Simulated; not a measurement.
# HfCo: which magnetic order is lowest

Does HfCo prefer parallel or opposed moments?

Program: an electronic-structure code. Level of theory: PBEsol; plane-wave spin-polarised DFT, collinear, PAW, self-consistent single point; PAW set soft_1. Results are calculated unless marked as measured.

In doubt: warnings of the run leave room for a lower electronic state (steps 4, 5), so energies may not be the lowest and differences between runs may mislead.

## (1) Set-up

Symmetry: Pm-3m, No. 221, cubic system. The conventional cell has a = 3.164 Å, b = 3.164 Å, c = 3.164 Å, α = 90.00°, β = 90.00°, γ = 90.00°. Hf has 8 Co at 2.74 Å nearest. Nearest to Co lie 8 Hf at 2.74 Å. Farther neighbours are not listed.

## (2) Order 1, typed as ferro +

The density is converged from the given moments; the state reached depends on that start.

All moments start parallel, the simplest order.

Contents of input.yaml:

```yaml
crystal:
  lattice:
    - [3.164, 0.0, 0.0]
    - [0.0, 3.164, 0.0]
    - [0.0, 0.0, 3.164]
  atoms:
    - { symbol: Hf, position: [0.5, 0.5, 0.5] }
    - { symbol: Co, position: [0.0, 0.0, 0.0], spin: 2.0 }
magnetization:
  spin_polarized: true
kpoints:
  mp_grid: { grid: [12, 12, 12] }
hamiltonian:
  xc: pbesol
  pseudopotentials: { kind: paw, paw: { folder: soft_1 }, xc_functional: pbe }
scf:
  occupations: { method: fermi_dirac, width: 0.1 }
  lower_state_search: "off"
checkpoint:
  write: ground.run
  compress: false
  write_wavefunctions: false
  write_every: 100000
```

The run is started by

```
> dft run input.yaml --threads 4 --pin off --max-ram 8192MiB --backend cpu --events-out ev --progress --plain --runs-dir out
```

Numbers of over 12 decimals in the logs are rounded to 6 here.

The log of the run:

```text
Engine: dft, aarch64-unknown-linux-gnu
Pseudopotentials: kind: paw
Pseudopotential: Hf, paw, valence charge 26, recommended cutoff 420 eV (normal), soft_1/Hf.paw
Pseudopotential: Co, paw, valence charge 17, recommended cutoff 420 eV (normal), soft_1/Co.paw
Functional definition: PBEsol
  exchange = pbesol_x
  correlation = pbesol_c
Crystal: 2 atoms, lattice volume = 31.674 Å³
Basis set: ecut = 420 eV, 619 PW (Γ)
Bands: 27, of which v1, the nominal top of the filled ones, is band 22 counted from 1 (21 counted from 0)
Symmetry: 48 space group operations
Space group: Pm-3m (ITA 221), of the structure as read, at distance tolerance 3.2e-5 Å
Magnetic group: BNS 221.92 (UNI 1594), of the structure as read, at distance tolerance 3.2e-5 Å
k-points: 84 of 1728
Non-local potential: Hf, projectors of the file, l = 0: 3, l = 1: 2, l = 2: 2, l = 3: 3
Non-local potential: Co, projectors of the file, l = 0: 3, l = 1: 2, l = 2: 3, l = 3: 1
PAW form: soft (Blöchl's): semilocal exchange-correlation on the pseudo side does not see the compensation charge
PAW frozen core: Hf, regenerated for the run's functional, and the local potential with it (the file was generated under x = pbe(κ = 0.804, μ = 0.219515), c = pbe(β = 0.066725))
PAW frozen core: Co, regenerated for the run's functional, and the local potential with it (the file was generated under x = pbe(κ = 0.804, μ = 0.219515), c = pbe(β = 0.066725))
PAW one-centre angular grid: Hf, 590 points (default); XC on 64 Gauss nodes
PAW one-centre angular grid: Co, 590 points (default); XC on 64 Gauss nodes
Initial density: superposition of atomic densities (chi_scale 0.1, normalization cell)
Starting moments: Σ|m| = 2 μB on 1 of 2 sites
Initial wavefunctions: pseudopotential atomic-orbital guess
Functional: x = pbesol(κ = 0.804, μ = 0.123457), c = pbesol(β = 0.046)
SCF iter   1: F=—  HF=-20693.271784 eV  |F-HF|=—  |Δ(HF+E_count)|=         —  Δρ=1.69e-1 (↑3.63e-2 ↓1.69e-1)  dr2=9.36e0  dr2_m=2.42e0  M=0.598 μB ∫|m|=0.842 μB  β_m=0.30  ethr=3.10e-3  ⟨swp⟩=5.2  Hψ=16762  notcnv=0
preconditioner: auto → Kerker (q_TF=auto, 2.871 Å⁻¹)  [metal: Δε(μ)=0.008 eV  Ē_g=14.179 eV  σ=0.100 eV  W_gap=0.02  n_scr=18 (ndim 8)  ℏωp=37.9 eV  f_vac=0.000  D(μ)=1.47/eV (n_scr^D=18)]
spin=Collinear: Kerker preconditioning applied to the charge; magnetization (m = ρ↑ − ρ↓) channel mixes plain (no charge-response kernel on spin).
SCF iter   2: F=—  HF=-20692.972392 eV  |F-HF|=—  |Δ(HF+E_count)|=   2.99e-1  Δρ=8.19e-2 (↑8.19e-2 ↓3.35e-2)  dr2=2.06e0  dr2_m=3.05e-1  M=0.949 μB ∫|m|=1.319 μB  β_m=0.30  ethr=3.10e-3  ⟨swp⟩=3.4  Hψ=9671  notcnv=0
SCF iter   3: F=—  HF=-20692.757972 eV  |F-HF|=—  |Δ(HF+E_count)|=   2.14e-1  Δρ=6.79e-2 (↑2.89e-2 ↓6.79e-2)  dr2=1.63e0  dr2_m=5.57e-1  M=0.712 μB ∫|m|=1.011 μB  β_m=0.30  ethr=3.10e-3  ⟨swp⟩=2.9  Hψ=7791  notcnv=0
SCF iter   4: F=—  HF=-20692.589707 eV  |F-HF|=—  |Δ(HF+E_count)|=   1.68e-1  Δρ=4.76e-2 (↑4.76e-2 ↓3.14e-2)  dr2=1.79e0  dr2_m=3.64e-2  M=0.934 μB ∫|m|=1.301 μB  β_m=0.30  ethr=3.10e-3  ⟨swp⟩=2.8  Hψ=7122  notcnv=0
SCF iter   5: F=—  HF=-20692.526157 eV  |F-HF|=—  |Δ(HF+E_count)|=   6.36e-2  Δρ=2.27e-2 (↑2.27e-2 ↓9.97e-3)  dr2=5.18e-2  dr2_m=7.33e-2  M=0.846 μB ∫|m|=1.174 μB  β_m=0.30  ethr=3.10e-3  ⟨swp⟩=2.0  Hψ=6515  notcnv=0
SCF iter   6: F=—  HF=-20692.544048 eV  |F-HF|=—  |Δ(HF+E_count)|=   1.79e-2  Δρ=1.69e-2 (↑1.69e-2 ↓8.81e-3)  dr2=2.46e-2  dr2_m=4.65e-2  M=0.832 μB ∫|m|=1.157 μB  β_m=0.30  ethr=1.21e-4  ⟨swp⟩=2.3  Hψ=6567  notcnv=0
SCF iter   7: F=—  HF=-20692.540605 eV  |F-HF|=—  |Δ(HF+E_count)|=   3.44e-3  Δρ=1.81e-2 (↑7.64e-3 ↓1.81e-2)  dr2=2.70e-2  dr2_m=4.70e-2  M=0.790 μB ∫|m|=1.105 μB  β_m=0.30  ethr=5.73e-5  ⟨swp⟩=2.1  Hψ=8247  notcnv=0
SCF iter   8: F=—  HF=-20692.545079 eV  |F-HF|=—  |Δ(HF+E_count)|=   4.47e-3  Δρ=2.11e-2 (↑3.88e-3 ↓2.11e-2)  dr2=8.69e-2  dr2_m=4.24e-2  M=0.756 μB ∫|m|=1.064 μB  β_m=0.30  ethr=5.73e-5  ⟨swp⟩=1.1  Hψ=4621  notcnv=0
SCF iter   9: F=—  HF=-20692.553125 eV  |F-HF|=—  |Δ(HF+E_count)|=   8.05e-3  Δρ=1.52e-2 (↑4.23e-3 ↓1.52e-2)  dr2=3.58e-2  dr2_m=2.67e-2  M=0.747 μB ∫|m|=1.048 μB  β_m=0.30  ethr=5.73e-5  ⟨swp⟩=1.4  Hψ=4687  notcnv=0
SCF iter  10: F=—  HF=-20692.555082 eV  |F-HF|=—  |Δ(HF+E_count)|=   1.96e-3  Δρ=1.13e-2 (↑4.17e-3 ↓1.13e-2)  dr2=1.50e-2  dr2_m=1.71e-2  M=0.740 μB ∫|m|=1.035 μB  β_m=0.30  ethr=5.73e-5  ⟨swp⟩=1.0  Hψ=4555  notcnv=0
[...]
spin-set hold released at iteration 13 (site moments contracting): the magnetisation degrees of freedom join the quasi-Newton model from the next iteration; the mixer history was flushed
[...]
SCF iter  16: F=—  HF=-20692.558315 eV  |F-HF|=—  |Δ(HF+E_count)|=   1.29e-4  Δρ=2.89e-3 (↑2.12e-3 ↓2.89e-3)  dr2=1.71e-4  dr2_m=1.82e-3  M=0.699 μB ∫|m|=0.965 μB  β_m=0.12  ethr=4.97e-7  ⟨swp⟩=2.0  Hψ=8347  notcnv=0
SCF iter  17: F=—  HF=-20692.558832 eV  |F-HF|=—  |Δ(HF+E_count)|=   5.17e-4  Δρ=1.90e-3 (↑1.90e-3 ↓1.31e-3)  dr2=7.75e-5  dr2_m=7.44e-4  M=0.681 μB ∫|m|=0.938 μB  β_m=0.24  ethr=3.98e-7  ⟨swp⟩=2.0  Hψ=6549  notcnv=0
SCF iter  18: F=—  HF=-20692.559633 eV  |F-HF|=—  |Δ(HF+E_count)|=   8.01e-4  Δρ=1.23e-3 (↑1.23e-3 ↓2.24e-4)  dr2=2.60e-4  dr2_m=1.28e-4  M=0.639 μB ∫|m|=0.873 μB  β_m=0.69  ethr=1.80e-7  ⟨swp⟩=2.5  Hψ=8754  notcnv=0
SCF iter  19: F=—  HF=-20692.559989 eV  |F-HF|=—  |Δ(HF+E_count)|=   3.56e-4  Δρ=1.07e-3 (↑8.10e-4 ↓1.07e-3)  dr2=8.59e-4  dr2_m=5.78e-6  M=0.601 μB ∫|m|=0.818 μB  β_m=0.85  ethr=1.80e-7  ⟨swp⟩=2.1  Hψ=8490  notcnv=0
SCF iter  20: F=—  HF=-20692.559998 eV  |F-HF|=—  |Δ(HF+E_count)|=   9.45e-6  Δρ=5.93e-4 (↑3.75e-4 ↓5.93e-4)  dr2=2.27e-4  dr2_m=3.56e-6  M=0.590 μB ∫|m|=0.804 μB  β_m=0.70  ethr=1.80e-7  ⟨swp⟩=2.1  Hψ=7098  notcnv=0
SCF iter  21: F=—  HF=-20692.559974 eV  |F-HF|=—  |Δ(HF+E_count)|=   2.44e-5  Δρ=7.03e-5 (↑4.95e-5 ↓7.03e-5)  dr2=2.52e-6  dr2_m=1.30e-7  M=0.585 μB ∫|m|=0.798 μB  β_m=0.74  ethr=1.80e-7  ⟨swp⟩=2.0  Hψ=6768  notcnv=0
SCF iter  22: F=—  HF=-20692.559976 eV  |F-HF|=—  |Δ(HF+E_count)|=   2.06e-6  Δρ=9.64e-5 (↑2.94e-5 ↓9.64e-5)  dr2=3.81e-6  dr2_m=4.38e-7  M=0.586 μB ∫|m|=0.799 μB  β_m=0.74  ethr=5.85e-9  ⟨swp⟩=2.6  Hψ=7801  notcnv=0
iter 23 did not close the SCF: its close was put off for a magnetic moment that had not settled (scf_convergence_deferred on its scf_iter line)
SCF iter  23: F=-20692.559976 eV  HF=-20692.559976 eV  |F-HF|=2.58e-9  |Δ(HF+E_count)|=   2.52e-7  Δρ=7.39e-6 (↑3.83e-6 ↓7.39e-6)  dr2=9.37e-9  dr2_m=7.46e-9  M=0.584 μB ∫|m|=0.798 μB  β_m=0.87  ethr=2.33e-10  ⟨swp⟩=4.0  Hψ=17228  notcnv=0
SCF iter  24: F=-20692.559976 eV  HF=-20692.559976 eV  |F-HF|=3.57e-10  |Δ(HF+E_count)|=   2.11e-8  Δρ=1.56e-6 (↑6.70e-7 ↓1.56e-6)  dr2=7.47e-10  dr2_m=2.24e-10  M=0.584 μB ∫|m|=0.797 μB  ethr=2.18e-11  ⟨swp⟩=2.1  Hψ=15049  notcnv=0
SCF 1 converged in 24 iterations: F = -20692.559976 eV  dr2 = 7.47e-10
  greatest PAW one-centre occupation: 1.001 electrons in one spin orbital (limit 2), on the Co atom at site 1 (counted from 0), in its partial waves of l = 1
SCF converged after 24 iterations
Magnetization: 0.5841 μB (21.7920 up, 21.2080 down)
Absolute magnetization: 0.7975 μB (∫|ρ↑−ρ↓|, with the PAW one-centre terms)
Spin contamination: 0.0439 ħ² per cell (⟨S²⟩ above its minimum at these occupations)
Per-site moments (μB) at R_I (Å): [(-0.043964, 1.130293), (0.688674, 1.130293)]
Free energy (F): -20692.559976 eV
Harris-Foulkes:  -20692.559976 eV  (|F-HF|=3.57e-10)
Internal energy: -20692.494439 eV  (E = F + TS)
E sigma→0 (E₀):  -20692.527207 eV
Entropy (-TS):   -0.065537 eV (-32.769 meV/atom)
Fermi energy:    19.189569 eV
--- Per-component energies (eV) ---
  E_band       = -215.895077
  E_kinetic    = 702.572012
  E_local      = -8736.270206  (includes V_loc(G=0)·N_el)
  E_nonlocal   = 502.750677
  E_hartree    = 4153.601903
  E_xc         = -356.660978
  E_vxc        = -373.488155  (∫ρ·V_xc dr)
  E_paw        = -9116.345218  (= ΣΔE_a)
  E_vpaw       = -618.664414  (= ΣTr[D̂ρ^β])
  E_aug_tail   = 0.000054  (compensation charges beyond the density's cutoff)
  E_ewald      = -7843.582158
  E_core_change = 1.439476  (= ΣΔE_core)
  E_smearing   = -0.065537  (= −TS)
  E_closure    = -0.000000  (closes the sum)
  Σ components = -20692.559976   (vs F -20692.559976, Δ=0.00e0)
```

Wall time 3.8 s (4 threads of Arm Neoverse V2, shared host); peak memory 0.39 GiB.

Site moment by atom:

```
atom  site moment (μB)
 Hf1            -0.044
 Co2             0.689
```

The run ends ferromagnetic, with moments up to 0.689 μB.

## (3) Start 2: antiferro q=(1/2,1/2,1/2) +−

Wavevectors q are in fractions of the reciprocal vectors of the first cell as typed.

Now an order with opposed moments, at the same cutoff and smearing.

This order needs a doubled cell of 4 atoms.

input.yaml, the sections that differ from step 2:

```yaml
crystal:
  lattice:
    - [6.328, 0.0, 0.0]
    - [3.164, 3.164, 0.0]
    - [3.164, 0.0, 3.164]
  atoms:
    - { symbol: Hf, position: [0.75, 0.5, 0.5] }
    - { symbol: Hf, position: [0.25, 0.5, 0.5] }
    - { symbol: Co, position: [0.0, 0.0, 0.0], spin: 2.0 }
    - { symbol: Co, position: [0.5, 0.0, 0.0], spin: -2.0 }
kpoints:
  mp_grid: { grid: [6, 12, 12] }
# magnetization, hamiltonian, scf, checkpoint: as in step 2
```

The log of the run:

```text
[...]
Crystal: 4 atoms, lattice volume = 63.349 Å³
Basis set: ecut = 420 eV, 1243 PW (Γ)
Bands: 54, of which v1, the nominal top of the filled ones, is band 43 counted from 1 (42 counted from 0)
Symmetry: 48 space group operations
[...]
k-points: 44 of 864
[...]
Starting moments: Σ|m| = 4 μB on 2 of 4 sites
Starting magnetic order: antiferromagnet; a translation exchanges its spin sublattices: spin-degenerate at every k-point
[...]
the translation (0.5, 0, 0) carries every atom to within crystal.symmetry.tolerance of an atom of its element with the starting moment reversed, but both spin channels are solved: the dense FFT box has an odd point count along it
SCF iter   1: F=—  HF=-41386.585645 eV  |F-HF|=—  |Δ(HF+E_count)|=         —  Δρ=1.21e-1 (↑1.21e-1 ↓1.21e-1)  dr2=1.91e1  dr2_m=4.65e0  M=-0.000 μB ∫|m|=1.549 μB  β_m=0.30  ethr=3.10e-3  ⟨swp⟩=6.0  Hψ=15233  notcnv=0  defer=27
[...]
SCF iter  25: F=-41385.100861 eV  HF=-41385.100861 eV  |F-HF|=1.85e-9  |Δ(HF+E_count)|=   3.84e-9  Δρ=2.14e-6 (↑2.14e-6 ↓7.32e-7)  dr2=2.78e-9  dr2_m=6.11e-10  M=0.000 μB ∫|m|=0.870 μB  ethr=1.09e-10  ⟨swp⟩=2.4  Hψ=12896  notcnv=0
SCF 1 converged in 25 iterations: F = -41385.100861 eV  dr2 = 2.78e-9
[...]
SCF converged after 25 iterations
Magnetization: 0.0002 μB (43.0001 up, 42.9999 down)
Absolute magnetization: 0.8699 μB (∫|ρ↑−ρ↓|, with the PAW one-centre terms)
[...]
Per-site moments (μB) at R_I (Å): [(-5.861066204011972e-6, 1.130293), (-5.861066203981102e-6, 1.130293), (0.402194, 1.130293), (-0.402001, 1.130293)]
Free energy (F): -41385.100861 eV
[...]
Internal energy: -41384.960964 eV  (E = F + TS)
E sigma→0 (E₀):  -41385.030912 eV
Entropy (-TS):   -0.139897 eV (-34.974 meV/atom)
Fermi energy:    19.139921 eV
[...]
```

The job ended after 10 s (4 threads; peak memory 0.54 GiB).

Site moment by atom:

```
atom  site moment (μB)
 Hf1             0.000
 Hf2             0.000
 Co3             0.402
 Co4            -0.402
```

The run ends antiferromagnetic, with moments up to 0.402 μB, 4.77 meV an atom above the first run in free energy.

## (4) Order 3, typed as antiferro q=(0,1/2,1/2) +−

A self-consistent run from these starting moments shows which magnetic state they lead to.

This order needs a doubled cell of 4 atoms.

This run holds the same structure in another cell (a 6.328 → 3.164 Å, b 4.475 → 6.328 Å, α 60.0 → 45.0°, β 45.0 → 90.0°, γ 45.0 → 90.0°).

input.yaml, the sections that differ from step 3:

```yaml
crystal:
  lattice:
    - [3.164, 0.0, 0.0]
    - [0.0, 6.328, 0.0]
    - [0.0, 3.164, 3.164]
  atoms:
    - { symbol: Hf, position: [0.5, 0.0, 0.5] }
    - { symbol: Hf, position: [0.5, 0.5, 0.5] }
    - { symbol: Co, position: [0.0, 0.0, 0.0], spin: 2.0 }
    - { symbol: Co, position: [0.0, 0.5, 0.0], spin: -2.0 }
kpoints:
  mp_grid: { grid: [12, 6, 12] }
# magnetization, hamiltonian, scf, checkpoint: as in step 3
```

The log of the run:

```text
[...]
Crystal: 4 atoms, lattice volume = 63.349 Å³
Basis set: ecut = 420 eV, 1243 PW (Γ)
Bands: 54, of which v1, the nominal top of the filled ones, is band 43 counted from 1 (42 counted from 0)
Symmetry: 16 space group operations
[...]
k-points: 112 of 864
[...]
Starting moments: Σ|m| = 4 μB on 2 of 4 sites
[...]
Absolute magnetization: 0.0091 μB (∫|ρ↑−ρ↓|, with the PAW one-centre terms)
[...]
Per-site moments (μB) at R_I (Å): [(1.1532655198892949e-7, 1.130293), (1.1532655132995238e-7, 1.130293), (0.00416768, 1.130293), (-0.00417011, 1.130293)]
Free energy (F): -41385.098934 eV
[...]
Internal energy: -41384.947076 eV  (E = F + TS)
E sigma→0 (E₀):  -41385.023005 eV
Entropy (-TS):   -0.151858 eV (-37.964 meV/atom)
Fermi energy:    19.146727 eV
[...]
[key lines of the parts left out:]
SCF converged after 49 iterations
Magnetization: -0.0000 μB (43.0000 up, 43.0000 down)
```

The job ended after 58 s (4 threads; peak memory 0.76 GiB; 3.8 min of CPU time).

Site moment by atom:

```
atom  site moment (μB)
 Hf1            0.0000
 Hf2            0.0000
 Co3            0.0042
 Co4           -0.0042
```

The run ends non-magnetic by the rule used here (no moment over 0.15 μB; the largest is 0.004), 5.25 meV an atom above the first run in free energy.

## (5) Run 4 (antiferro q=(0,0,1/2) +−)

The cell is doubled to 4 atoms to hold this order.

This run holds the same structure in another cell (b 6.328 → 3.164 Å, c 4.475 → 6.328 Å, α 45.0 → 90.0°).

input.yaml, the sections that differ from step 4:

```yaml
crystal:
  lattice:
    - [3.164, 0.0, 0.0]
    - [0.0, 3.164, 0.0]
    - [0.0, 0.0, 6.328]
  atoms:
    - { symbol: Hf, position: [0.5, 0.5, 0.25] }
    - { symbol: Hf, position: [0.5, 0.5, 0.75] }
    - { symbol: Co, position: [0.0, 0.0, 0.0], spin: 2.0 }
    - { symbol: Co, position: [0.0, 0.0, 0.5], spin: -2.0 }
kpoints:
  mp_grid: { grid: [12, 12, 6] }
# magnetization, hamiltonian, scf, checkpoint: as in step 4
```

The log of the run:

```text
[...]
Crystal: 4 atoms, lattice volume = 63.349 Å³
Basis set: ecut = 420 eV, 1229 PW (Γ)
Bands: 54, of which v1, the nominal top of the filled ones, is band 43 counted from 1 (42 counted from 0)
Symmetry: 16 space group operations
[...]
k-points: 112 of 864
[...]
Starting moments: Σ|m| = 4 μB on 2 of 4 sites
[...]
Absolute magnetization: 0.4695 μB (∫|ρ↑−ρ↓|, with the PAW one-centre terms)
[...]
Per-site moments (μB) at R_I (Å): [(-3.157533386554085e-6, 1.130293), (-3.157533386588724e-6, 1.130293), (0.219415, 1.130293), (-0.219288, 1.130293)]
Free energy (F): -41385.099139 eV
[...]
Internal energy: -41384.950196 eV  (E = F + TS)
E sigma→0 (E₀):  -41385.024667 eV
Entropy (-TS):   -0.148942 eV (-37.236 meV/atom)
Fermi energy:    19.149146 eV
[...]
[key lines of the parts left out:]
SCF converged after 36 iterations
Magnetization: 0.0001 μB (43.0001 up, 42.9999 down)
```

It took 35 s on 4 threads; peak memory 0.76 GiB; 2.3 min of CPU time.

The run ends antiferromagnetic, with moments up to 0.219 μB, 5.20 meV an atom above the first run in free energy.

## (6) Energies of the orders

Lowest of the starts tried; no proof of the ground state; «order kept» is no where a typed moment turned over or fell under 0.15 μB. Ranking, by row:

```
                 typed order        final state  order kept  energy over the lowest (meV an atom)  energy (meV a magnetic atom)  largest moment (μB)  net moment (μB a cell)  atoms
                     ferro +      ferromagnetic         yes                                     0                             0                0.689                   0.584      2
antiferro q=(1/2,1/2,1/2) +-  antiferromagnetic         yes                                 4.773                         9.545                0.402                       0      4
    antiferro q=(0,0,1/2) +-  antiferromagnetic         yes                                 5.203                         10.41                0.219                       0      4
  antiferro q=(0,1/2,1/2) +-       non-magnetic          no                                 5.254                         10.51                0.004                       0      4
```

## (7) Do the couplings give these energies?

Couplings from a run on the lowest state (constrained moments), the nearest shells, then any above a tenth of the largest J:

```
 pair  distance (Å)  mean J (meV)  range within the shell (meV)
Co–Co          3.16          1.34                             0
Co–Co          4.47         0.704                             0
Co–Co          5.48         0.123                             0
Co–Co          6.33        -0.620                             0
Co–Co          7.07        0.0893                             0
Co–Co          7.75       -0.0118                             0
Co–Co          8.95        0.0453                             0
Co–Co          9.49        -0.201                          0.94
```

With E = −Σ J e·e over ordered pairs, summed pair by pair out to 11.41 Å, the orders cost (meV a magnetic atom):

```
                 typed order  self-consistent  from the couplings
                     ferro +              0.0                 0.0
antiferro q=(1/2,1/2,1/2) +-              9.5                10.4
    antiferro q=(0,0,1/2) +-             10.4                16.8
```

## (8) Summary of results

| Item | Value |
| --- | --- |
| lowest state found | ferromagnetic (typed ferro +) |
| largest site moment in that state | 0.689 μB |
| net moment a cell in that state | 0.58 μB |
| next state | antiferromagnetic, 9.55 meV a magnetic atom higher |

Of the runs that finished, the ferromagnetic state from the start «ferro +» lies lowest, with moments up to 0.689 μB, 9.5 meV a magnetic atom below the next, an antiferromagnetic state. 1 of 4 starts lost or turned typed moments, so their energies belong to the state reached, not the one typed. A coupling run on the lowest state with moments reads a negative rotation (-3.3 meV a cell at q = (0.17, 0.17, 0.17) of its cell, a point of a coarse mesh), so another order, collinear or not, may lie lower; for orders in the ranking the self-consistent energies outweigh this reading. The couplings rank the orders as the self-consistent runs do; the largest miss is 6.41 meV, on an order at 10.4 meV. These are free energies at a smearing of 0.1 eV; extrapolated to zero width the step to the next state is 11.8 meV a magnetic atom.

**Limits.** Only free energies at a smearing of 0.1 eV are compared; with states at the Fermi level the differences shift at zero width. Only 4 distinct collinear end states were compared; further patterns, canted and longer-period orders are not in the ranking. The cell is a database entry; whether it is the phase that this substance takes at low temperature was not checked, so the results belong to this structure alone. The program's own search for lower states was off in the run that this rests on.

[Logs and program files are shortened in this print: banners, set-up blocks, solver, clock and traceback lines can be left out without a mark of their own.]

[Logs are printed without paths, hosts, clocks, repeated set-up lines and the standing remarks that a program may print on its own settings, such as how far it seeks lower states.]

[Hosts, paths, dates, database ids (printed as entryN), source tags and the programs' standing remarks are cut or masked in the printed files.]

[Where a cell is said to come from a database of computed structures, the database is the Materials Project.]
